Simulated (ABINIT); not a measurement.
**SbSI (Pna2_1): G0W0 with ABINIT, start to end**

Aim: the G0W0 gap of SbSI (Pna2_1) on LDA, step by step.

Calculated with ABINIT 10.8.3; LDA and many-body steps on it, plane waves.

**What was measured.**

- Gap 2 eV: indirect gap from absorption edge; optical absorption (earlier work); 80 K; bulk crystal (crystal from earlier literature) (quoted in “Charge carrier coupling to the soft phonon mode in a ferroelectric semiconductor”, 2022, arxiv:2205.10960).

Most raw output is cut from this account.

## 1. The structure

It takes space group Pna2_1 (No. 33, orthorhombic). The conventional cell has a = 9.151 Å, b = 10.703 Å, c = 4.143 Å, α = 90.00°, β = 90.00°, γ = 90.00°. Sb has 3 S at 2.49 to 2.78 Å and 2 I at 3.07 to 3.18 Å nearest. S has 3 Sb at 2.49 to 2.78 Å nearest. I has 2 Sb at 3.07 to 3.18 Å nearest. Farther neighbours and most contacts between anions are not listed.

The cell and positions are those that the Materials Project relaxed with its own functionals (PBE, PBE+U or r2SCAN), kept fixed. Spin-orbit coupling is left out unless a step names it.

## 2. Ground state

This step: ABINIT 10.8.3; DFT, LDA, plane waves, norm-conserving pseudopotentials.

The ground-state density comes first.

Input file run.abi:

```
acell 3*1.0 Angstrom
rprim 
  9.150549000000 0.000000000000 0.000000000000
  0.000000000000 10.702902000000 0.000000000000
  0.000000000000 0.000000000000 4.143220000000
ntypat 3
znucl 51 16 53
natom 12
typat 1 1 1 1 2 2 2 2 3 3 3 3
xred 
  0.604376000000 0.377816000000 0.281016000000
  0.395624000000 0.622184000000 0.781016000000
  0.895624000000 0.877816000000 0.781016000000
  0.104376000000 0.122184000000 0.281016000000
  0.350023000000 0.459803000000 0.267326000000
  0.649977000000 0.540197000000 0.767326000000
  0.149977000000 0.959803000000 0.767326000000
  0.850023000000 0.040197000000 0.267326000000
  0.009848000000 0.682230000000 0.260958000000
  0.990152000000 0.317770000000 0.760958000000
  0.490152000000 0.182230000000 0.760958000000
  0.509848000000 0.817770000000 0.260958000000
pp_dirpath "pseudos"
pseudos "Sb.upf, S.upf, I.upf"
ecut 40
ngkpt 2 2 4
nshiftk 1
shiftk 0 0 0
kptopt 1
chksymbreak 0
nband 102
occopt 1
tolvrs 1e-08
nstep 60
prtwf 0
optforces 0
optstress 0
indata_prefix "in"
outdata_prefix "out"
tmpdata_prefix "tmp"
```

Launch:

```sh
OMP_NUM_THREADS=1 mpirun -n 4 abinit run.abi > log
```

Elapsed: 13 min, on 4 MPI ranks of Arm Neoverse V1, shared host; peak memory 1.3 GiB.

Numbers from this step:

| Property | Result |
| --- | --- |
| total energy | -42214.9220 eV |
| gap | 1.625 eV |
| k of the valence top | 0.5, 0, 0 |
| k of the conduction bottom | 0.5, 0.5, 0 |
| least direct gap | 1.670 eV |

The gap is indirect, with the least direct gap 0.04 eV higher.

## 3. Empty states on the mesh, 2×1×4 mesh, 267 bands

The sums over transitions need many empty states on a uniform mesh; this step solves for them.

Edit run.abi of step 2 so:

```diff
@@ -25,3 +25,3 @@
 ecut 40
-ngkpt 2 2 4
+ngkpt 2 1 4
 nshiftk 1
@@ -30,9 +30,10 @@
 chksymbreak 0
-nband 102
-occopt 1
-tolvrs 1e-08
+iscf -2
+irdden 1
+istwfk *1
+nband 267
+nbdbuf 24
+tolwfr 1e-09
 nstep 60
-prtwf 0
-optforces 0
-optstress 0
+prtvol 0
 indata_prefix "in"
```

The job ended after 22 min (4 MPI ranks; peak memory 1.6 GiB).

Numbers from this step:

| Item | Value |
| --- | --- |
| gap | 1.919 eV |
| k of the valence top | 0.5, 0, 0 |
| k of the conduction bottom | 0, 0, 0 |
| least direct gap | 1.977 eV |
| k points computed | 6 |
| lowest point of the top converged band, above the valence top | 25.95 eV |

On this mesh the gap is 1.919 eV. The earlier step found 1.625 eV, so this mesh misses an edge.

## 4. Screening, 2×1×4 mesh, 243 bands, screening to 89.8 eV

The RPA dielectric matrix is built and inverted for each q.

This step: RPA screening on LDA, plane waves, norm-conserving pseudopotentials.

Edit run.abi of step 3 so:

```diff
@@ -30,10 +30,11 @@
 chksymbreak 0
-iscf -2
-irdden 1
 istwfk *1
-nband 267
-nbdbuf 24
-tolwfr 1e-09
-nstep 60
-prtvol 0
+occopt 1
+irdwfk 1
+optdriver 3
+nband 243
+ecuteps 3.3
+inclvkb 2
+awtr 1
+symchi 1
 indata_prefix "in"
```

The job ended after 30 min (4 MPI ranks; peak memory 12 GiB).

This step gave:

```yaml
eps_infinity_with_local_fields_on_this_mesh_along_the_program_s_q_direction: 11.01
the_same_without_local_fields: 12.85
plasma_frequency: 25.00 eV
plane_waves_in_the_screening_matrix: 789
```

Local fields lower ε∞ by 14 %. On a Γ-centred mesh this coarse the value itself is usually too large, while a short band sum pulls it down.

## 5. Self-energy, 2×1×4 mesh, 243 bands, screening to 89.8 eV

The self-energy is evaluated for the states that the input lists, and the levels follow from it, in one-shot runs by the linearised quasiparticle equation.

This step: G0W0 on LDA, plane waves, norm-conserving pseudopotentials.

Edit run.abi of step 4 so:

```diff
@@ -33,8 +33,17 @@
 irdwfk 1
-optdriver 3
+optdriver 4
 nband 243
+gwcalctyp 0
+ecutsigx 40
+symsigma 1
+nkptgw 2
+kptgw 
+  0.5000000000 0.0000000000 0.0000000000
+  0.0000000000 0.0000000000 0.0000000000
+bdgw 
+  91 94
+  91 94
 ecuteps 3.3
-inclvkb 2
-awtr 1
-symchi 1
+irdscr 1
+ppmodel 1
 indata_prefix "in"
@@ -42 +51,2 @@
 tmpdata_prefix "tmp"
+gwmem 10
```

The job ended after 1.8 min (4 MPI ranks; peak memory 2.6 GiB).

This step gave:

| Quantity | Value |
| --- | --- |
| G0W0 gap on the points computed | 2.888 eV |
| starting gap on the mesh | 1.919 eV |
| k of the valence top | 0, 0, 0 |
| k of the conduction bottom | 0, 0, 0 |
| Z at the valence top | 0.772 |
| Z at the conduction bottom | 0.796 |
| least direct G0W0 gap on the computed points | 2.888 eV |

The gap on the mesh goes from 1.92 eV to 2.89 eV, a correction of +0.97 eV. The start differs from the 1.63 eV found before because the two sample other k points.

Limits: finite bands, cutoff and mesh; no spin-orbit coupling; coarse k mesh. v1 is the top filled band, c1 the lowest empty one. Levels before and after the correction, in eV, zero at the valence-band top of each column:

```tsv
	conduction bottom	valence top
Kohn-Sham	1.92	0.00
G0W0	2.89	0.00
```

```tsv
	level	energy (eV)
Kohn-Sham	Γ v2	-0.229
Kohn-Sham	Γ v1	-0.057
Kohn-Sham	Γ c1	1.919
Kohn-Sham	Γ c2	1.944
G0W0	Γ v2	-0.294
G0W0	Γ v1	0.000
G0W0	Γ c1	2.982
G0W0	Γ c2	2.888
```

## 6. Where the time went

Times are wall times on 4 MPI ranks of Arm Neoverse V1, shared host, good to a factor of about two.

```tsv
step	time	share	memory (GiB)
ground state	13 min	20 %	1.3
empty states on the mesh	22 min	33 %	1.6
screening	30 min	44 %	12
self-energy	1.8 min	3 %	2.6
```

## 7. Results

```yaml
lda_gap: 1.63 eV, indirect (only 45 meV under the direct gap)
g0w0_gap_on_the_mesh: 2.89 eV
g0w0_gap_over_the_zone_rigid_shift: 2.59 eV
gw_settings: 2×1×4 mesh, 243 bands, screening to 89.8 eV, Godby-Needs plasmon pole
known_limits: not at the basis limit; no spin-orbit coupling; coarse k mesh
```

**Reading.** G0W0 moves the gap on the mesh from 1.92 eV to 2.89 eV (+0.97 eV), with Z of 0.77 and 0.80 at the edges. The mesh misses the band edges by 0.29 eV in all; a rigid shift gives 2.59 eV for the zone. Local fields lower the RPA ε∞ on this mesh from 12.85 to 11.01; a Γ-centred mesh this coarse tends to raise both, most where the direct gap is narrow, while a short band sum lowers them. Only 2 of the mesh's irreducible points were corrected, so a valley elsewhere could overtake. Against experiment, by G0W0@LDA: the gap of 2.59 eV lies +0.59 eV from the measured 2 eV (indirect, 80 K, quoted 2022). The calculation has static nuclei and no excitons; a measured gap holds zero-point and thermal motion, which mostly lowers it. Bands and cutoff are finite, so the gap is not at the basis limit. The miss can reach some tenths of an eV and take either sign; the mesh is an error of its own. In the G0W0 run levels were corrected at 2 k points alone, so a gap called «on the mesh» is the least over those, and an edge elsewhere would be missed. A denser mesh or path gives a starting gap of 1.63 eV: the GW mesh misses a band edge, so its gaps are not the fundamental one. The 2×1×4 mesh is coarse for this cell, which bears on the long-range parts of exchange and screening. The many-body steps are scalar-relativistic: spin-orbit coupling is not in them.

[Paths, hosts, dates, memory and timing lines, banners, echoed tables and standing remarks are left out of the program output.]

[Logs are printed without paths, hosts, clocks, repeated set-up lines and the standing remarks that a program may print on its own settings, such as how far it seeks lower states.]

[Runs of the session that timed out or met a known fault of the program may be left out.]

[Hosts, paths, dates, database ids (printed as entryN), source tags and the programs' standing remarks are cut or masked in the printed files.]

[G0W0 gaps are taken among the corrected bands and points alone; a level outside them can change the order at an edge.]

[Where the unnamed code stands beside ABINIT at settings called matched, ABINIT's density can come from a denser mesh and the files from another edition; pairs whose starting gaps differed by over 0.03 eV were left out, so agreement reads better than it is.]
